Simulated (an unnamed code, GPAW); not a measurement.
# Polarisability and absorbance of two-dimensional MgSe (model structure), part 2 of 2

A sheet has no bulk dielectric constant, so the results for MgSe (model structure) are given per area. The structure is a model built here, which may or may not match a known phase. The cell is first relaxed with the unnamed code.

GPAW 26.7.0; DFT, PBE, plane-wave PAW (GPAW data sets), scalar-relativistic, RPA, optical limit.

So far: Starting point; Relaxation.

### 3. Ground state

The self-consistent density comes first; it also tells whether there is a gap, which decides the occupations and the need for a Drude term.

This step: DFT, PBE, plane-wave PAW (GPAW data sets), scalar-relativistic, ground state (GPAW 26.7.0).

The cell differs from the one that the last finished run ended in (c 30.203 → 18.990 Å).

The input, gs.py:

```python
from ase import Atoms
from ase.dft.bandgap import bandgap
from gpaw import GPAW, PW, FermiDirac

atoms = Atoms(['Se', 'Se', 'Mg', 'Mg'],
              cell=[[4.521315177700, 0.000000000000, 0.000000000000],
                    [0.000000000000, 4.521315177700, 0.000000000000],
                    [0.000000000000, 0.000000000000, 18.990011600000]],
              scaled_positions=[[1.000000000000, 0.000000000000, 0.430172151800],
                                [0.500000000000, 0.500000000000, 0.569827848200],
                                [0.000000000000, 0.500000000000, 0.500000000000],
                                [0.500000000000, 1.000000000000, 0.500000000000]],
              pbc=[True, True, False])
atoms.calc = GPAW(mode=PW(400), xc='PBE', kpts={'size': (5, 5, 1), 'gamma': True},
                  occupations=FermiDirac(0.05), maxiter=150, txt='gs.txt')
print('energy (eV)', atoms.get_potential_energy())
print('Fermi level (eV)', atoms.calc.get_fermi_level())
print('valence electrons', atoms.calc.get_number_of_electrons())
print('gap (eV)', bandgap(atoms.calc, output=None)[0])
print('direct gap (eV)', bandgap(atoms.calc, direct=True, output=None)[0])
atoms.calc.write('gs.gpw')
```

Run with:

```
$ OMP_NUM_THREADS=1 python gs.py
```

Numbers of over 12 decimals in the logs are rounded to 6 here.

The log of the run:

```text
__  _  _
 | _ |_)|_||  |
 |__||  | ||/\| - 26.7.0

Versions:
  Python: 3.12.14
  ASE:    3.29.0
  Numpy:  2.5.5
  Scipy:  1.18.1
  Libxc:  7.0.0

Input parameters:
  mode=PW(ecut=400.0),
  kpts=MonkhorstPack(size=(5, 5, 1), gamma=True),
  maxiter=150,
  occupations=Occupations(name='fermi-dirac', width=0.05, fixmagmom=False),
  xc=XC(name='PBE')

Diagonalizing LCAO Hamiltonian
Converting LCAO to pw mode
    .----------.
   /|          |
  / |          |
 *  |          |
 |  |          |
 |  |          |
 |  |          |
 |  |          |
 |  |          |
 |  |          |
 |  |          |
 |  |   Se     |
 |  |          |
 | Mg          |
 |  |  Mg      |
 |  |          |
 Se |          |
 |  |          |
 |  |          |
 |  |          |
 |  |          |
 |  |          |
 |  |          |
 |  .----------.
 | /          /
 |/          /
 *----------*

Atoms  # Å, Bohr magnetons
|   | symbol |        x |        y |         z |    initial magnetic moments |
| 0 |     Se | 4.521315 | 0.000000 |  8.168974 | ( 0.0000,  0.0000,  0.0000) |
| 1 |     Se | 2.260658 | 2.260658 | 10.821037 | ( 0.0000,  0.0000,  0.0000) |
| 2 |     Mg | 0.000000 | 2.260658 |  9.495006 | ( 0.0000,  0.0000,  0.0000) |
| 3 |     Mg | 2.260658 | 4.521315 |  9.495006 | ( 0.0000,  0.0000,  0.0000) |

Unit cell  # Å
| periodic |        x |        y |         z |   lengths |    angles |
|      yes | 4.521315 | 0.000000 |  0.000000 |  4.521315 | 90.000000 |
|      yes | 0.000000 | 4.521315 |  0.000000 |  4.521315 | 90.000000 |
|       no | 0.000000 | 0.000000 | 18.990012 | 18.990012 | 90.000000 |

Number of symmetries: 8
Symmetry operations  # r_c * U_cc + t_c -> r_c
|   | kind |            matrix            |
| 0 |  E   |  1, 0, 0,  0, 1, 0,  0, 0, 1 |
| 1 |  σ   |  1, 0, 0,  0,-1, 0,  0, 0, 1 |
| 2 |  σ   |  0, 1, 0,  1, 0, 0,  0, 0, 1 |
| 3 |  C4  |  0, 1, 0, -1, 0, 0,  0, 0, 1 |
| 4 |  C4  |  0,-1, 0,  1, 0, 0,  0, 0, 1 |
| 5 |  σ   |  0,-1, 0, -1, 0, 0,  0, 0, 1 |
| 6 |  σ   | -1, 0, 0,  0, 1, 0,  0, 0, 1 |
| 7 |  C2  | -1, 0, 0,  0,-1, 0,  0, 0, 1 |

BZ-sampling:
  Number of BZ points: 25
  Number of IBZ points: 6

  Monkhorst-Pack size: [5, 5, 1]
  Monkhorst-Pack shift: [0, 0, 0]

K-points  # in reciprocal-cell coordinates
|   |                                coordinates |     weight |
| 0 | (  0.00000000,   0.00000000,   0.00000000) | 0.04000000 |
| 1 | (  0.20000000,   0.00000000,   0.00000000) | 0.16000000 |
| 2 | (  0.20000000,   0.20000000,   0.00000000) | 0.16000000 |
| 3 | (  0.40000000,   0.00000000,   0.00000000) | 0.16000000 |
| 4 | (  0.40000000,   0.20000000,   0.00000000) | 0.32000000 |
| 5 | (  0.40000000,   0.40000000,   0.00000000) | 0.16000000 |

Plane wave coefficients: 7087
Cutoff: 400.0 eV

Spin-components: 1 (collinear spins)
Bands:           24
Projectors:      20
Spin-degeneracy: 2
Datatype:        complex128

Parallelization:
  kpt:    1
  domain: 1
  band:   1

Density:
  Valence electrons: 32.0
  Components: 1
  Grid points: [21 21 90]
  Charge: 0.0  # |e|

Potential:
  Grid points: [21 21 90]

species:
  Se:
    name:    Selenium
    id:
    Z:       34.0
    valence: 6
    core:    28
    charge:  0.0  # [|e|]
    compensation charges:
      type: gauss
      rc: 0.27  # [Å]
      lmax: 2
    cutoffs:
      filter: 1.77  # [Å]
      core: 2.67  # [Å]
    projectors
    | kind |    occ | energy [eV] | rcut [Å] |
    |   4s |  2.000 |     -17.277 |    0.847 |
    |   4p |  4.000 |      -6.512 |    1.005 |
    |    s |        |       9.935 |    0.847 |
    |    p |        |      20.699 |    1.005 |
    |    d |        |       0.000 |    0.847 |

    Using partial waves for Se as LCAO basis

  Mg:
    name:    Magnesium
    id:
    Z:       12.0
    valence: 10
    core:    2
    charge:  0.0  # [|e|]
    compensation charges:
      type: gauss
      rc: 0.33  # [Å]
      lmax: 2
    cutoffs:
      filter: 1.86  # [Å]
      core: 0.54  # [Å]
    projectors
    | kind |    occ | energy [eV] | rcut [Å] |
    |   2s |  2.000 |     -79.840 |    1.090 |
    |   3s |  2.000 |      -4.705 |    1.090 |
    |   2p |  6.000 |     -46.613 |    1.085 |
    |   3p |  0.000 |      -1.330 |    1.085 |
    |    d |        |       0.000 |    1.037 |

    Using partial waves for Mg as LCAO basis

Reference energy: -143106.354038  # eV

eigensolver:
  PPCG
  Converge bands: occupied
  niter=2

density mixing:
  MSR1-Mixer
  Pratt-step length: 0.05
  Maximum mixing coefficient: 0.75
  Old densities: 10
  SVD Regularization: 0.005
  Good broyden scale: 1.0
  Trust region scale: 1.0
  Backstep threshold: 4.0
  History deletion threshold: 6.0
  Fourier metric: weight=20.0, sigma=0.015

occupation numbers:
  Fermi-Dirac:
    width: 0.0500  # eV

poisson solver:
  ecut: 3200.0  # eV

xc functional:
  name: PBE with 2 nearest neighbor stencil

convergence criteria:
- Maximum [total energy] change in last 3 cyles: 0.0005 eV / valence electron
- Maximum integral of absolute [dens]ity change: 0.0001 electrons / valence electron
- Maximum integral of absolute [eigenst]ate change: 4e-08 eV^2 / valence electron
maximum number of iterations: 150

SCF iterations
|iter     |      energy | eigst |  dens |
|iter:   1||  -15.092682 | -0.18 |       |
|iter:   2||  -14.994837 | -1.09 | -1.12 |
|iter:   3||  -14.598447 | -1.11 | -1.16 |
|iter:   4||  -14.573025 | -1.38 | -1.69 |
|iter:   5||  -14.570858 | -2.54 | -2.08 |
|iter:   6||  -14.571899c| -3.09 | -2.40 |
|iter:   7||  -14.571935c| -3.57 | -3.32 |
|iter:   8||  -14.571950c| -3.92 | -3.71 |
|iter:   9||  -14.571954c| -4.28 | -4.55c|
|iter:  10||  -14.571956c| -4.61 | -4.72c|
|iter:  11||  -14.571957c| -4.95 | -5.15c|
|iter:  12||  -14.571957c| -5.35 | -5.68c|
|iter:  13||  -14.571957c| -5.77 | -5.90c|
|iter:  14||  -14.571957c| -6.29 | -6.25c|
|iter:  15||  -14.571957c| -6.73 | -6.49c|
|iter:  16||  -14.571957c| -7.09 | -6.49c|
|iter:  17||  -14.571957c| -7.43c| -6.49c|

Converged in 17 steps
Energy contributions relative to reference atoms: (reference = -143106.354038)

Energy contributions:
  Kinetic:          16.991112
  Coulomb:         -14.997534
  Zero:             -0.214123
  External:          0.000000
  Xc:              -16.351412
  Entropy:          -0.000000
  Spinorbit:         0.000000
  ----------------------------
  Free energy:     -14.571957
  Extrapolated:    -14.571957

dipole moment: (-23.132394, -23.132394, 0.000142)  # |e|*Ang

Fermi level: -2.820
Eigenvalues  # (at kpt = [0.000, 0.000, 0.000])
| band index |      eig [eV] | occ [0-2] |
|          0 |       -78.869 |     2.000 |
|        ... |               |           |
|          8 |       -15.610 |     2.000 |
|          9 |       -14.975 |     2.000 |
|         10 |        -6.163 |     2.000 |
|         11 |        -5.755 |     2.000 |
|         12 |        -5.755 |     2.000 |
|         13 |        -4.621 |     2.000 |
|         14 |        -4.503 |     2.000 |
|         15 |        -4.503 |     2.000 |
|         16 |        -0.875 |     0.000 |
|         17 |        -0.197 |     0.000 |
|         18 |        -0.126 |     0.000 |
|         19 |         1.897 |     0.000 |
|         20 |         2.057 |     0.000 |
|         21 |         2.294 |     0.000 |
|         22 |         2.988 |     0.000 |
|         23 |         3.323 |     0.000 |

Gap: 3.356 eV
Transition (v -> c):
  (s=0, k=2, n=15, [0.20, 0.20, 0.00]) -> (s=0, k=0, n=16, [0.00, 0.00, 0.00])
Direct/indirect transitions are different
Direct gap: 3.628 eV
Transition at: (s=0, k=0, n=15, [0.00, 0.00, 0.00])
vacuum-level: 2.318  # V

--- standard output ---
energy (eV) -14.571957
Fermi level (eV) -2.819948
valence electrons 32.0
gap (eV) 3.355818
direct gap (eV) 3.628079
```

Numbers from this step:

```
energy                 : -14.57 eV
Fermi energy           : -2.820 eV
gap on the k-mesh      : 3.356 eV
direct gap on the mesh : 3.628 eV
electrons              : 32
```

There is a gap, 3.36 eV on this mesh (points off the mesh can give less), so no carriers' term is needed.

### 4. Bands for the response

The response needs many more empty bands than the density does.

This step: DFT, PBE, plane-wave PAW (GPAW data sets), scalar-relativistic, bands at fixed density (GPAW 26.7.0).

The input, nscf.py:

```python
from ase.dft.bandgap import bandgap
from gpaw import GPAW, FermiDirac

calc = GPAW('gs.gpw').fixed_density(kpts={'size': (14, 14, 1), 'gamma': True}, nbands=79, convergence={'bands': 73},
                                    occupations=FermiDirac(0.001), txt='nscf.txt')
print('gap (eV)', bandgap(calc, output=None)[0])
print('direct gap (eV)', bandgap(calc, direct=True, output=None)[0])
print('top band over the Fermi level (eV)', min(calc.get_eigenvalues(kpt=k)[72] for k in range(len(calc.get_ibz_k_points()))) - calc.get_fermi_level())
calc.write('full.gpw', mode='all')
```

Run with:

```
$ OMP_NUM_THREADS=1 python nscf.py
```

The log of the run:

```text
Diagonalizing LCAO Hamiltonian
Converting LCAO to pw mode
convergence criteria:
- Maximum integral of absolute [eigenst]ate change: 4e-08 eV^2 / valence electron
maximum number of iterations: 150

SCF iterations
|iter     |      energy | eigst |  dens |
|iter:   1||             | +3.57 |       |
|iter:   2||             | +2.41 |       |
|iter:   3||             | +1.60 |       |
|iter:   4||             | +0.78 |       |
|iter:   5||             | +0.31 |       |
|iter:   6||             | -0.19 |       |
|iter:   7||             | -0.50 |       |
|iter:   8||             | -0.97 |       |
|iter:   9||             | -1.32 |       |
|iter:  10||             | -1.82 |       |
|iter:  11||             | -2.19 |       |
|iter:  12||             | -2.71 |       |
|iter:  13||             | -3.11 |       |
|iter:  14||             | -3.65 |       |
|iter:  15||             | -4.07 |       |
|iter:  16||             | -4.60 |       |
|iter:  17||             | -5.01 |       |
|iter:  18||             | -5.53 |       |
|iter:  19||             | -5.93 |       |
|iter:  20||             | -6.44 |       |
|iter:  21||             | -6.76 |       |
|iter:  22||             | -7.07 |       |
|iter:  23||             | -7.30 |       |
|iter:  24||             | -7.58c|       |
SCF steps: 24
  __  _  _
 | _ |_)|_||  |
 |__||  | ||/\| - 26.7.0

Versions:
  Python: 3.12.14
  ASE:    3.29.0
  Numpy:  2.5.5
  Scipy:  1.18.1
  Libxc:  7.0.0

Input parameters:
  mode=PW(ecut=400.0),
  convergence={'bands': 73},
  gpts=array([21, 21, 90]),
  kpts=MonkhorstPack(size=(14, 14, 1), gamma=True),
  maxiter=150,
  nbands=79,
  occupations=Occupations(name='fermi-dirac', width=0.001, fixmagmom=False),
  parallel={},
  xc=XC(name='PBE')

--- standard output ---
gap (eV) 3.348659
direct gap (eV) 3.628079
top band over the Fermi level (eV) 17.202075
```

Numbers from this step:

```
gap on the k-mesh : 3.349 eV
```

### 5. Dielectric function, RPA

Local fields let the induced charge screen the field inside the cell, which as a rule lowers ε, most along directions where the density is uneven.

This step: DFT, PBE, plane-wave PAW (GPAW data sets), scalar-relativistic, RPA, optical limit (GPAW 26.7.0).

The input, df.py:

```python
from gpaw.response.df import DielectricFunction

df = DielectricFunction('full.gpw', frequencies={'type': 'nonlinear', 'domega0': 0.03, 'omega2': 8},
                        ecut=80,
                        eta=0.1,
                        nbands=73,
                        truncation='2D',
                        txt='df.txt')
for direction in ['x', 'z']:
    df.get_polarizability(xc='RPA', direction=direction, filename=f'df_{direction}.csv')
```

Run with:

```
$ OMP_NUM_THREADS=1 python df.py
```

The log of the run:

```text
Using integrator: PointIntegrator
NonLinearFrequencyDescriptor(from 0.000 to 96.040 eV, 537 points)
Nonperiodic BCs:  [False False  True]
Using integrator: PointIntegrator
NonLinearFrequencyDescriptor(from 0.000 to 96.040 eV, 537 points)
Nonperiodic BCs:  [False False  True]

Calculating chi0 body with:
    Ground state adapter containing:
    Number of spins: 1
    Number of kpoints: 196
    Number of irreducible kpoints: 36
    Number of completely occupied states: 16
    Number of partially occupied states: 16

    Linear response parametrization:
    q_c: [0.0, 0.0, 0.0]
    Number of frequency points: 537
    Planewave cutoff: 80.0
    Number of bands: 73
    Number of planewaves: 655
    Broadening (eta): 0.1

Integrating chi0 body.

Symmetries of q_c:
    Direct symmetries (Uq -> q): 8
    Indirect symmetries (TUq -> q): 8
In total 16 allowed symmetries.

36 groups of equivalent kpoints. 81.632653% reduction.

Integral kind: spectral function

Calculating chi0 optical extensions with:
    Ground state adapter containing:
    Number of spins: 1
    Number of kpoints: 196
    Number of irreducible kpoints: 36
    Number of completely occupied states: 16
    Number of partially occupied states: 16

    Linear response parametrization:
    Number of frequency points: 537
    Planewave cutoff: 80.0
    Number of bands: 73
    Number of planewaves: 655
    Broadening (eta): 0.1
Integrating chi0 head and wings.

Symmetries of q_c:
    Direct symmetries (Uq -> q): 8
    Indirect symmetries (TUq -> q): 8
In total 16 allowed symmetries.

36 groups of equivalent kpoints. 81.632653% reduction.

Integral kind: spectral function wings
```

Read-outs, printed or worked out from the files:

| Quantity | Value |
| --- | --- |
| static polarisability along x | 1.319 Å |
| strongest absorbance peak | 5.586 eV |
| peak absorbance | 12.36 % |

Some rows of df_x.csv (energy; Re and Im without local fields; Re and Im with them):

```text
0.000000, 1.744421, 0.000000, 1.318713, 0.000000
0.460735, 1.755626, 0.004910, 1.326473, 0.003400
0.943989, 1.792685, 0.010595, 1.352124, 0.007331
1.451455, 1.864192, 0.017975, 1.401570, 0.012422
1.984998, 1.987099, 0.028996, 1.486454, 0.020016
2.546682, 2.199344, 0.049135, 1.632977, 0.033944
3.138794, 2.617244, 0.105810, 1.922789, 0.073846
3.763875, 3.344985, 1.024286, 2.436651, 0.750758
4.424758, 3.444254, 1.873004, 2.339065, 1.318167
5.124608, 4.228487, 3.133385, 2.604900, 1.767986
5.866977, -0.604586, 3.965278, -0.045393, 3.115507
6.655862, 0.149538, 3.527407, 0.294298, 1.970238
7.495775, -1.876581, 3.517312, 0.203730, 2.299564
8.391833, -2.116066, 1.358077, -1.030901, 2.115743
9.349861, -1.224385, 0.493180, -1.086646, 0.666996
10.376517, -0.856105, 0.427657, -0.667012, 0.477474
11.479449, -0.610251, 0.296245, -0.511684, 0.286684
12.667487, -0.526917, 0.320676, -0.362582, 0.294368
13.950874, -0.441751, 0.237804, -0.311813, 0.216869
```

The absorbance of the free sheet, E ∥ x has structure finer than the step of the table below, so its rows give means over 0.5 eV, whole bins alone (the curve runs from 0 to 15.0 eV). Peaks (eV: height): 5.56: 12.3, 7.97: 11.5.

Values under the direct gap are tails of Lorentzian lines. The absorbance of the free sheet, E ∥ x by photon energy; means over each step:

photon energy (eV), absorbance of the free sheet, E ∥ x (%) and a bar:
```
      0.5        0.0 
      1.0        0.0 
      1.5        0.0 
      2.0        0.0 
      2.5        0.1 
      3.0        0.1 
      3.5        0.7 ##
      4.0        2.2 ######
      4.5        3.8 ###########
      5.0        5.2 ##############
      5.5       10.9 ##############################
      6.0        9.1 #########################
      6.5        7.7 #####################
      7.0        8.5 #######################
      7.5        9.9 ###########################
      8.0       10.5 #############################
      8.5        9.1 #########################
      9.0        4.8 #############
      9.5        3.5 #########
     10.0        2.7 #######
     10.5        2.7 #######
     11.0        2.3 ######
     11.5        2.0 #####
     12.0        2.0 ######
     12.5        2.4 #######
     13.0        2.2 ######
     13.5        2.1 ######
     14.0        2.0 #####
     14.5        2.1 ######
```

The Im polarisability per area has structure finer than the step of the table below, so its rows give means over 0.5 eV, whole bins alone (the curve runs from 0 to 15.0 eV). Peaks (eV: height): E ∥ x 5.56: 3.99, 7.67: 2.58; E ∥ z 13.86: 0.722.

Values under the direct gap are tails of Lorentzian lines. The Im polarisability per area by photon energy; means over each step:

```csv
photon energy (eV),E ∥ x (Å),E ∥ z (Å)
0.5,0.00372,2.1e-4
1.0,0.00787,4.2e-4
1.5,0.0131,6.6e-4
2.0,0.0205,9.6e-4
2.5,0.0329,0.00135
3.0,0.0616,0.00204
3.5,0.293,0.00515
4.0,0.878,0.0217
4.5,1.40,0.0286
5.0,1.71,0.0463
5.5,3.52,0.0387
6.0,2.63,0.0357
6.5,2.02,0.0545
7.0,2.08,0.108
7.5,2.31,0.0977
8.0,2.32,0.0780
8.5,1.87,0.0832
9.0,0.882,0.0895
9.5,0.594,0.113
10.0,0.437,0.166
10.5,0.417,0.189
11.0,0.344,0.270
11.5,0.277,0.344
12.0,0.270,0.386
12.5,0.306,0.465
13.0,0.276,0.510
13.5,0.253,0.610
14.0,0.225,0.679
14.5,0.229,0.664
```

The Re polarisability per area by photon energy:

```csv
photon energy (eV),E ∥ x (Å),E ∥ z (Å)
0.0,1.32,0.309
0.5,1.33,0.309
1.0,1.36,0.311
1.5,1.41,0.314
2.0,1.49,0.318
2.5,1.62,0.323
3.0,1.83,0.331
3.5,2.31,0.345
4.0,2.31,0.356
4.5,2.37,0.360
5.0,2.47,0.357
5.5,1.92,0.348
6.0,-0.156,0.377
6.5,0.226,0.415
7.0,0.0378,0.402
7.5,0.198,0.387
8.0,-0.883,0.381
8.5,-1.44,0.409
9.0,-1.41,0.435
9.5,-1.07,0.492
10.0,-0.789,0.499
10.5,-0.724,0.510
11.0,-0.619,0.608
11.5,-0.508,0.501
12.0,-0.412,0.543
12.5,-0.375,0.500
13.0,-0.408,0.463
13.5,-0.333,0.389
14.0,-0.303,0.311
14.5,-0.260,0.234
```

### 6. Results

```json
{
  "static polarisability along x": "1.32 Å",
  "strongest absorbance peak": "5.59 eV",
  "peak absorbance": "12.4 %"
}
```

In words: At this level (PBE, RPA) the MgSe sheet has a static in-plane polarisability of 1.32 Å and absorbs 0.0 % of green light at normal incidence. In the base run the highest peak of the absorbance is 12.4 % of normally incident light, at 5.59 eV (E ∥ x, up to 15 eV). On the mesh the gap is 3.35 eV and the least direct gap 3.63 eV, so on this mesh the band edges lie at different points. Excitons and phonon-assisted transitions are missing; PBE gaps are as a rule too small, which pulls the onset down and the polarisability up. The sum runs over mesh points, so small or evenly spaced maxima can still be ripples of the mesh. GPAW gives the polarisability directly, with the Coulomb interaction cut off across the sheet. Besides steps told in other documents, this task had 1 step that the program refused or didn't finish; those not told in a step above aren't shown.

[Machine, clock and banner lines and Python warnings are left out of the logs.]

[Logs are printed without paths, hosts, clocks, repeated set-up lines and the standing remarks that a program may print on its own settings, such as how far it seeks lower states.]

[Hosts, paths, dates, database ids (printed as entryN), source tags and the programs' standing remarks are cut or masked in the printed files.]
